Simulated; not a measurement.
# Collinear magnetic orders of MnPd

Wanted: the moments of MnPd and the energy of each order that was tried.

Method: LDA; plane-wave spin-polarised DFT, collinear, default PAW files, self-consistent single point.

## (1) Set-up

Symmetry: Pm-3m, No. 221, cubic system. The conventional cell has a = 3.110 Å, b = 3.110 Å, c = 3.110 Å, α = 90.00°, β = 90.00°, γ = 90.00°. Mn has 8 Pd at 2.69 Å nearest. Nearest to Pd lie 8 Mn at 2.69 Å. Farther neighbours are not listed.

## (2) Start 1: ferro +

The density is converged from the given moments; the state reached depends on that start.

All moments start parallel, the simplest order.

The input, input.yaml:

```yaml
crystal:
  lattice:
    - [3.11012508, 0.0, 0.0]
    - [0.0, 3.11012508, 0.0]
    - [0.0, 0.0, 3.11012508]
  atoms:
    - { symbol: Mn, position: [0.0, 0.0, 0.0], spin: 3.5 }
    - { symbol: Pd, position: [0.5, 0.5, 0.5] }
magnetization:
  spin_polarized: true
kpoints:
  mp_grid: { grid: [14, 14, 14] }
hamiltonian:
  xc: lda
scf:
  occupations: { method: fermi_dirac, width: 0.05 }
  lower_state_search: "off"
checkpoint:
  write: ground.run
  compress: false
  write_wavefunctions: false
  write_every: 100000
```

Launch:

```console
dft run input.yaml --threads 2 --pin off --max-ram 5120MiB --backend cpu --events-out ev --progress --plain --runs-dir out
```

Numbers of over 12 decimals in the logs are rounded to 6 here.

What it wrote:

```text
Engine: dft, aarch64-unknown-linux-gnu
Pseudopotentials: kind: paw
Pseudopotential: Mn, paw, valence charge 15, recommended cutoff 420 eV (normal), Mn.paw
Pseudopotential: Pd, paw, valence charge 18, recommended cutoff 420 eV (normal), Pd.paw
Functional definition: SPW92
  exchange = slater_x
  correlation = pw_c
Crystal: 2 atoms, lattice volume = 30.084 Å³
Basis set: ecut = 420 eV, 619 PW (Γ)
Bands: 23, of which v1, the nominal top of the filled ones, is band 17 counted from 1 (16 counted from 0)
Symmetry: 48 space group operations
Space group: Pm-3m (ITA 221), of the structure as read, at distance tolerance 3.1e-5 Å
Magnetic group: BNS 221.92 (UNI 1594), of the structure as read, at distance tolerance 3.1e-5 Å
k-points: 120 of 2744
Non-local potential: Mn, projectors of the file, l = 0: 3, l = 1: 2, l = 2: 3, l = 3: 1
Non-local potential: Pd, projectors of the file, l = 0: 2, l = 1: 2, l = 2: 2, l = 3: 1
PAW form: soft (Blöchl's): semilocal exchange-correlation on the pseudo side does not see the compensation charge
PAW frozen core: Mn, regenerated for the run's functional, and the local potential with it (the file was generated under x = pbe(κ = 0.804, μ = 0.219515), c = pbe(β = 0.066725))
PAW frozen core: Pd, regenerated for the run's functional, and the local potential with it (the file was generated under x = pbe(κ = 0.804, μ = 0.219515), c = pbe(β = 0.066725))
PAW one-centre angular grid: Mn, 590 points (default); XC on 64 Gauss nodes
PAW one-centre angular grid: Pd, 590 points (default); XC on 64 Gauss nodes
Initial density: superposition of atomic densities (chi_scale 0.1, normalization cell)
Starting moments: Σ|m| = 3.5 μB on 1 of 2 sites
Initial wavefunctions: pseudopotential atomic-orbital guess
Functional: x = slater, c = lda
SCF iter   1: F=—  HF=-10692.945748 eV  |F-HF|=—  |Δ(HF+E_count)|=         —  Δρ=3.49e-1 (↑1.95e-1 ↓3.49e-1)  dr2=1.21e2  dr2_m=3.30e0  M=1.742 μB ∫|m|=1.782 μB  β_m=0.30  ethr=3.10e-3  ⟨swp⟩=4.8  Hψ=20606  notcnv=0
preconditioner: auto → none  [metal: Δε(μ)=0.004 eV  Ē_g=8.247 eV  σ=0.050 eV  W_gap=0.02  n_scr=6 (ndim 8)  ℏωp=27.9 eV  f_vac=0.000  D(μ)=4.41/eV (n_scr^D=80)  sad-step TF]
SCF iter   2: F=—  HF=-10688.652060 eV  |F-HF|=—  |Δ(HF+E_count)|=    4.29e0  Δρ=1.96e-1 (↑1.96e-1 ↓1.13e-1)  dr2=2.54e1  dr2_m=5.36e-1  M=3.133 μB ∫|m|=3.156 μB  β_m=0.30  ethr=3.10e-3  ⟨swp⟩=4.0  Hψ=14935  notcnv=0  defer=84
SCF iter   3: F=—  HF=-10685.604405 eV  |F-HF|=—  |Δ(HF+E_count)|=    3.05e0  Δρ=6.69e-2 (↑4.46e-2 ↓6.69e-2)  dr2=1.56e0  dr2_m=4.99e-1  M=4.190 μB ∫|m|=4.204 μB  β_m=0.30  ethr=3.10e-3  ⟨swp⟩=3.5  Hψ=13737  notcnv=0  defer=203
SCF iter   4: F=—  HF=-10685.505570 eV  |F-HF|=—  |Δ(HF+E_count)|=   9.88e-2  Δρ=4.51e-2 (↑3.06e-2 ↓4.51e-2)  dr2=2.81e-1  dr2_m=3.31e-1  M=4.269 μB ∫|m|=4.285 μB  β_m=0.30  ethr=3.10e-3  ⟨swp⟩=2.1  Hψ=8560  notcnv=0  defer=193
SCF iter   5: F=—  HF=-10685.528022 eV  |F-HF|=—  |Δ(HF+E_count)|=   2.25e-2  Δρ=2.88e-2 (↑2.88e-2 ↓2.82e-2)  dr2=1.49e-2  dr2_m=2.20e-1  M=4.311 μB ∫|m|=4.329 μB  β_m=0.30  ethr=8.52e-4  ⟨swp⟩=2.9  Hψ=9918  notcnv=0  defer=189
Mixer restart at iter 5: flushing history
spin-set hold released at iteration 5 (the charge has settled, or the pull on large starting moments outlasts its swing): the magnetisation degrees of freedom join the quasi-Newton model from the next iteration; the mixer history was flushed
SCF iter   6: F=—  HF=-10685.551058 eV  |F-HF|=—  |Δ(HF+E_count)|=   2.30e-2  Δρ=2.45e-2 (↑1.95e-2 ↓2.45e-2)  dr2=3.56e-2  dr2_m=1.29e-1  M=4.339 μB ∫|m|=4.360 μB  β_m=0.65  ethr=4.51e-5  ⟨swp⟩=2.3  Hψ=9491  notcnv=0  defer=180
SCF iter   7: F=—  HF=-10685.668962 eV  |F-HF|=—  |Δ(HF+E_count)|=   1.18e-1  Δρ=2.81e-2 (↑2.81e-2 ↓2.48e-2)  dr2=8.94e-1  dr2_m=3.18e-2  M=4.354 μB ∫|m|=4.380 μB  β_m=0.34  ethr=4.51e-5  ⟨swp⟩=3.0  Hψ=12005  notcnv=0  defer=180  recentre
SCF iter   8: F=—  HF=-10685.574278 eV  |F-HF|=—  |Δ(HF+E_count)|=   9.47e-2  Δρ=9.35e-3 (↑6.84e-3 ↓9.35e-3)  dr2=2.02e-3  dr2_m=1.80e-2  M=4.399 μB ∫|m|=4.425 μB  β_m=0.39  ethr=4.51e-5  ⟨swp⟩=2.9  Hψ=12661  notcnv=0  defer=167
SCF iter   9: F=—  HF=-10685.578240 eV  |F-HF|=—  |Δ(HF+E_count)|=   3.96e-3  Δρ=7.88e-4 (↑6.64e-4 ↓7.88e-4)  dr2=9.43e-5  dr2_m=1.08e-4  M=4.433 μB ∫|m|=4.461 μB  β_m=0.69  ethr=6.14e-6  ⟨swp⟩=1.5  Hψ=7460  notcnv=0  defer=167
SCF iter  10: F=—  HF=-10685.578277 eV  |F-HF|=—  |Δ(HF+E_count)|=   3.71e-5  Δρ=2.86e-4 (↑2.86e-4 ↓2.03e-4)  dr2=4.50e-5  dr2_m=6.93e-6  M=4.435 μB ∫|m|=4.463 μB  β_m=0.85  ethr=2.86e-7  ⟨swp⟩=2.3  Hψ=7440  notcnv=0  defer=167
SCF iter  11: F=—  HF=-10685.578282 eV  |F-HF|=—  |Δ(HF+E_count)|=   5.10e-6  Δρ=6.20e-5 (↑6.20e-5 ↓4.04e-5)  dr2=2.80e-6  dr2_m=1.37e-7  M=4.435 μB ∫|m|=4.463 μB  β_m=0.89  ethr=1.36e-7  ⟨swp⟩=1.1  Hψ=5379  notcnv=0  defer=167
SCF iter  12: F=-10685.578282 eV  HF=-10685.578282 eV  |F-HF|=4.68e-8  |Δ(HF+E_count)|=   2.18e-7  Δρ=1.09e-5 (↑5.85e-6 ↓1.09e-5)  dr2=5.18e-8  dr2_m=9.36e-9  M=4.435 μB ∫|m|=4.463 μB  ethr=3.03e-10  ⟨swp⟩=2.0  Hψ=15303  notcnv=0
SCF 1 converged in 12 iterations: F = -10685.578282 eV  dr2 = 5.18e-8
  greatest PAW one-centre occupation: 1.003 electrons in one spin orbital (limit 2), on the Mn atom at site 0 (counted from 0), in its partial waves of l = 1
SCF converged after 12 iterations
Magnetization: 4.4345 μB (18.7173 up, 14.2827 down)
Absolute magnetization: 4.4628 μB (∫|ρ↑−ρ↓|, with the PAW one-centre terms)
Spin contamination: 0.0678 ħ² per cell (⟨S²⟩ above its minimum at these occupations)
Per-site moments (μB) at R_I (Å): [(3.870453, 1.111047), (0.382426, 1.111047)]
Free energy (F): -10685.578282 eV
Harris-Foulkes:  -10685.578282 eV  (|F-HF|=4.68e-8)
Internal energy: -10685.567605 eV  (E = F + TS)
E sigma→0 (E₀):  -10685.572944 eV
Entropy (-TS):   -0.010677 eV (-5.338 meV/atom)
Fermi energy:    16.894534 eV
--- Per-component energies (eV) ---
  E_band       = -407.339236
  E_kinetic    = 813.775030
  E_local      = -3732.511657  (includes V_loc(G=0)·N_el)
  E_nonlocal   = 474.619554
  E_hartree    = 1513.382400
  E_xc         = -278.763073
  E_vxc        = -354.267820  (∫ρ·V_xc dr)
  E_paw        = -4868.688686  (= ΣΔE_a)
  E_vpaw       = -635.713410  (= ΣTr[D̂ρ^β])
  E_aug_tail   = 0.000193  (compensation charges beyond the density's cutoff)
  E_ewald      = -4608.446054
  E_core_change = 1.064687  (= ΣΔE_core)
  E_smearing   = -0.010677  (= −TS)
  E_closure    = -0.000000  (closes the sum)
  Σ components = -10685.578282   (vs F -10685.578282, Δ=0.00e0)
```

It took 5 s on 2 threads of Arm Neoverse V2, shared host; peak memory 0.38 GiB; 9.6 s of CPU time.

Reading the cycles: dr2 is the Hartree energy of the density residual (eV), the measure of convergence; HF is the Harris–Foulkes estimate of the energy, which meets the free energy F at convergence.

Site moment by atom:

| atom | site moment (μB) |
| --- | --- |
| Mn1 | 3.87 |
| Pd2 | 0.38 |

The run ends ferromagnetic, with moments up to 3.87 μB.

## (3) Order 2, typed as antiferro q=(1/2,1/2,1/2) +−

Wavevectors q are in fractions of the reciprocal vectors of the first cell as typed.

Opposed moments come next; the k mesh has the same density, so that energies compare.

The cell is doubled to 4 atoms to hold this order.

input.yaml, the sections that differ from step 2:

```yaml
crystal:
  lattice:
    - [6.22025016, 0.0, 0.0]
    - [3.11012508, 3.11012508, 0.0]
    - [3.11012508, 0.0, 3.11012508]
  atoms:
    - { symbol: Mn, position: [0.0, 0.0, 0.0], spin: 3.5 }
    - { symbol: Mn, position: [0.5, 0.0, 0.0], spin: -3.5 }
    - { symbol: Pd, position: [0.75, 0.5, 0.5] }
    - { symbol: Pd, position: [0.25, 0.5, 0.5] }
kpoints:
  mp_grid: { grid: [7, 14, 14] }
# magnetization, hamiltonian, scf, checkpoint: as in step 2
```

What it wrote:

```text
[...]
Crystal: 4 atoms, lattice volume = 60.168 Å³
Basis set: ecut = 420 eV, 1243 PW (Γ)
Bands: 44, of which v1, the nominal top of the filled ones, is band 33 counted from 1 (32 counted from 0)
[... 1 set-up line left out ...]
[...]
k-points: 60 of 1372
[...]
Starting moments: Σ|m| = 7 μB on 2 of 4 sites
Starting magnetic order: antiferromagnet; a translation exchanges its spin sublattices: spin-degenerate at every k-point
[...]
the translation (0.5, 0, 0) carries every atom to within crystal.symmetry.tolerance of an atom of its element with the starting moment reversed, but both spin channels are solved: the dense FFT box has an odd point count along it
SCF iter   1: F=—  HF=-21385.910419 eV  |F-HF|=—  |Δ(HF+E_count)|=         —  Δρ=2.79e-1 (↑2.79e-1 ↓2.79e-1)  dr2=2.40e2  dr2_m=5.79e0  M=-0.000 μB ∫|m|=3.428 μB  β_m=0.30  ethr=3.10e-3  ⟨swp⟩=5.4  Hψ=17028  notcnv=0  defer=38
[...]
spin=Collinear: Kerker preconditioning applied to the charge; magnetization (m = ρ↑ − ρ↓) channel mixes plain (no charge-response kernel on spin).
SCF iter   2: F=—  HF=-21377.665547 eV  |F-HF|=—  |Δ(HF+E_count)|=    8.24e0  Δρ=1.59e-1 (↑1.59e-1 ↓1.59e-1)  dr2=4.94e1  dr2_m=1.02e0  M=0.000 μB ∫|m|=6.151 μB  β_m=0.30  ethr=3.10e-3  ⟨swp⟩=4.0  Hψ=13645  notcnv=0  defer=224
[...]
SCF iter  12: F=-21371.293944 eV  HF=-21371.293944 eV  |F-HF|=4.52e-8  |Δ(HF+E_count)|=   3.33e-7  Δρ=6.38e-6 (↑6.38e-6 ↓5.64e-6)  dr2=6.24e-8  dr2_m=2.17e-9  M=-0.000 μB ∫|m|=8.030 μB  ethr=1.52e-10  ⟨swp⟩=2.0  Hψ=13611  notcnv=0
SCF 1 converged in 12 iterations: F = -21371.293944 eV  dr2 = 6.24e-8
[...]
SCF converged after 12 iterations
Magnetization: -0.0000 μB (33.0000 up, 33.0000 down)
Absolute magnetization: 8.0546 μB (∫|ρ↑−ρ↓|, with the PAW one-centre terms)
[...]
Per-site moments (μB) at R_I (Å): [(3.785276, 1.111047), (-3.785279, 1.111047), (1.7375556704531293e-7, 1.111047), (1.7375556707627947e-7, 1.111047)]
Free energy (F): -21371.293944 eV
[...]
Internal energy: -21371.267840 eV  (E = F + TS)
E sigma→0 (E₀):  -21371.280892 eV
Entropy (-TS):   -0.026104 eV (-6.526 meV/atom)
Fermi energy:    16.872083 eV
[...]
```

The job ended after 8.9 s (2 threads; peak memory 0.49 GiB).

Site moment by atom:

| atom | site moment (μB) |
| --- | --- |
| Mn1 | 3.79 |
| Mn2 | -3.79 |
| Pd3 | 0.00 |
| Pd4 | 0.00 |

The run ends antiferromagnetic, with moments up to 3.79 μB, 34.3 meV an atom below the first run in free energy.

## (4) Order 3, typed as antiferro q=(0,1/2,1/2) +−

A self-consistent run from these starting moments shows which magnetic state they lead to.

The cell is doubled to 4 atoms to hold this order.

This run holds the same structure in another cell (a 6.220 → 3.110 Å, b 4.398 → 6.220 Å, α 60.0 → 45.0°, β 45.0 → 90.0°, γ 45.0 → 90.0°).

input.yaml, the sections that differ from step 3:

```yaml
crystal:
  lattice:
    - [3.11012508, 0.0, 0.0]
    - [0.0, 6.22025016, 0.0]
    - [0.0, 3.11012508, 3.11012508]
  atoms:
    - { symbol: Mn, position: [0.0, 0.0, 0.0], spin: 3.5 }
    - { symbol: Mn, position: [0.0, 0.5, 0.0], spin: -3.5 }
    - { symbol: Pd, position: [0.5, 0.0, 0.5] }
    - { symbol: Pd, position: [0.5, 0.5, 0.5] }
kpoints:
  mp_grid: { grid: [14, 7, 14] }
# magnetization, hamiltonian, scf, checkpoint: as in step 3
```

What it wrote:

```text
[...]
Crystal: 4 atoms, lattice volume = 60.168 Å³
Basis set: ecut = 420 eV, 1195 PW (Γ)
Bands: 44, of which v1, the nominal top of the filled ones, is band 33 counted from 1 (32 counted from 0)
Symmetry: 16 space group operations
[...]
k-points: 160 of 1372
[...]
Starting moments: Σ|m| = 7 μB on 2 of 4 sites
[...]
Absolute magnetization: 8.2278 μB (∫|ρ↑−ρ↓|, with the PAW one-centre terms)
[...]
Per-site moments (μB) at R_I (Å): [(3.826792, 1.111047), (-3.826790, 1.111047), (-6.463058648430883e-8, 1.111047), (-6.46305873780807e-8, 1.111047)]
Free energy (F): -21371.249518 eV
[...]
Internal energy: -21371.233545 eV  (E = F + TS)
E sigma→0 (E₀):  -21371.241531 eV
Entropy (-TS):   -0.015973 eV (-3.993 meV/atom)
Fermi energy:    16.926307 eV
[...]
[key lines of the parts left out:]
SCF converged after 12 iterations
Magnetization: 0.0000 μB (33.0000 up, 33.0000 down)
```

Run time: 25 s. Hardware: 2 threads; peak memory 0.75 GiB; 49 s of CPU time.

Site moment by atom:

| atom | site moment (μB) |
| --- | --- |
| Mn1 | 3.83 |
| Mn2 | -3.83 |
| Pd3 | 0.00 |
| Pd4 | 0.00 |

The run ends antiferromagnetic, with moments up to 3.83 μB, 23.2 meV an atom below the first run in free energy.

## (5) Order 4, typed as antiferro q=(0,0,1/2) +−

The cell is doubled to 4 atoms to hold this order.

This run holds the same structure in another cell (b 6.220 → 3.110 Å, c 4.398 → 6.220 Å, α 45.0 → 90.0°).

input.yaml, the sections that differ from step 4:

```yaml
crystal:
  lattice:
    - [3.11012508, 0.0, 0.0]
    - [0.0, 3.11012508, 0.0]
    - [0.0, 0.0, 6.22025016]
  atoms:
    - { symbol: Mn, position: [0.0, 0.0, 0.0], spin: 3.5 }
    - { symbol: Mn, position: [0.0, 0.0, 0.5], spin: -3.5 }
    - { symbol: Pd, position: [0.5, 0.5, 0.25] }
    - { symbol: Pd, position: [0.5, 0.5, 0.75] }
kpoints:
  mp_grid: { grid: [14, 14, 7] }
# magnetization, hamiltonian, scf, checkpoint: as in step 4
```

What it wrote:

```text
[...]
Crystal: 4 atoms, lattice volume = 60.168 Å³
Basis set: ecut = 420 eV, 1205 PW (Γ)
Bands: 44, of which v1, the nominal top of the filled ones, is band 33 counted from 1 (32 counted from 0)
[... 1 set-up line left out ...]
[...]
k-points: 144 of 1372
[...]
Starting moments: Σ|m| = 7 μB on 2 of 4 sites
[...]
Absolute magnetization: 8.1368 μB (∫|ρ↑−ρ↓|, with the PAW one-centre terms)
[...]
Per-site moments (μB) at R_I (Å): [(3.799698, 1.111047), (-3.799694, 1.111047), (1.4265219359550147e-7, 1.111047), (1.4265219388670846e-7, 1.111047)]
Free energy (F): -21371.216362 eV
[...]
Internal energy: -21371.195178 eV  (E = F + TS)
E sigma→0 (E₀):  -21371.205770 eV
Entropy (-TS):   -0.021184 eV (-5.296 meV/atom)
Fermi energy:    16.751403 eV
[...]
[key lines of the parts left out:]
SCF converged after 13 iterations
Magnetization: 0.0000 μB (33.0000 up, 33.0000 down)
```

Elapsed: 21 s, on 2 threads; peak memory 0.71 GiB; 42 s of CPU time.

The run ends antiferromagnetic, with moments up to 3.80 μB, 14.9 meV an atom below the first run in free energy.

## (6) Energies of the orders

Lowest of the starts tried; no proof of the ground state. Ranking, by row:

| typed order | final state | order kept | energy over the lowest (meV an atom) | energy (meV a magnetic atom) | largest moment (μB) | net moment (μB a cell) | atoms |
| --- | --- | --- | --- | --- | --- | --- | --- |
| antiferro q=(1/2,1/2,1/2) +- | antiferromagnetic | yes | 0 | 0 | 3.785 | 0 | 4 |
| antiferro q=(0,1/2,1/2) +- | antiferromagnetic | yes | 11.11 | 22.21 | 3.827 | 0 | 4 |
| antiferro q=(0,0,1/2) +- | antiferromagnetic | yes | 19.39 | 38.79 | 3.8 | 0 | 4 |
| ferro + | ferromagnetic | yes | 34.34 | 68.69 | 3.87 | 4.435 | 2 |

## (7) Check by the couplings

Couplings from a run on the lowest state (constrained moments), for some of the shells:

| pair | distance (Å) | mean J (meV) | range within the shell (meV) |
| --- | --- | --- | --- |
| Mn–Mn | 3.11 | -3.10 | 0 |
| Mn–Mn | 4.40 | -0.974 | 0 |
| Mn–Mn | 5.39 | 0.932 | 0 |
| Mn–Mn | 6.22 | -0.204 | 0 |
| Mn–Mn | 6.95 | -0.614 | 0 |
| Mn–Mn | 7.62 | 0.627 | 0 |
| Mn–Mn | 8.80 | 0.933 | 0 |
| Mn–Mn | 9.33 | -0.454 | 1.3 |
| Mn–Mn | 9.84 | -0.453 | 0 |
| Mn–Mn | 10.32 | 0.425 | 0 |

With E = −Σ J e·e over ordered pairs, summed pair by pair out to 10.77 Å, the orders cost (meV a magnetic atom):

| typed order | self-consistent | from the couplings |
| --- | --- | --- |
| antiferro q=(1/2,1/2,1/2) +- | 0.0 | 0.0 |
| antiferro q=(0,1/2,1/2) +- | 22.2 | -14.0 |
| antiferro q=(0,0,1/2) +- | 38.8 | 52.6 |
| ferro + | 68.7 | 58.7 |

## (8) Summary of results

* lowest state found: antiferromagnetic (typed antiferro q=(1/2,1/2,1/2) +−)
* largest site moment in that state: 3.79 μB
* net moment a cell in that state: 0 μB
* next state: antiferromagnetic, 22.2 meV a magnetic atom higher

**Reading.** Of the runs that finished, the antiferromagnetic state from the start «antiferro q=(1/2,1/2,1/2) +−» lies lowest, with moments up to 3.79 μB, 22 meV a magnetic atom below the next, another antiferromagnetic state. The moments on Mn change by no more than 3 % between the orders, so they keep their size. A coupling run on the lowest state with moments reads a negative rotation (-58 meV a cell at q = (0.00, 0.00, -0.50) of its cell, a point of a coarse mesh), so another order, collinear or not, may lie lower; for orders in the ranking the self-consistent energies outweigh this reading. The couplings rank the orders otherwise than the self-consistent runs; why was not tested.

**Limits.** Only free energies at a smearing of 0.05 eV are compared; with states at the Fermi level the differences shift at zero width. Only the starts of this study were tried; further patterns, canted and longer-period orders are not in the ranking. The cell is a computed entry of a database, at its computed volume; whether it is the phase that this substance takes at low temperature was not checked, so the results belong to this structure alone. The program's own search for lower states was off in the run that this rests on.

[Logs and program files are shortened in this print: banners, set-up blocks, solver, clock and traceback lines can be left out without a mark of their own.]

[Logs are printed without paths, hosts, clocks, repeated set-up lines and the standing remarks that a program may print on its own settings, such as how far it seeks lower states.]

[Hosts, paths, dates, database ids (printed as entryN), source tags and the programs' standing remarks are cut or masked in the printed files.]

[Where a cell is said to come from a database of computed structures, the database is the Materials Project.]
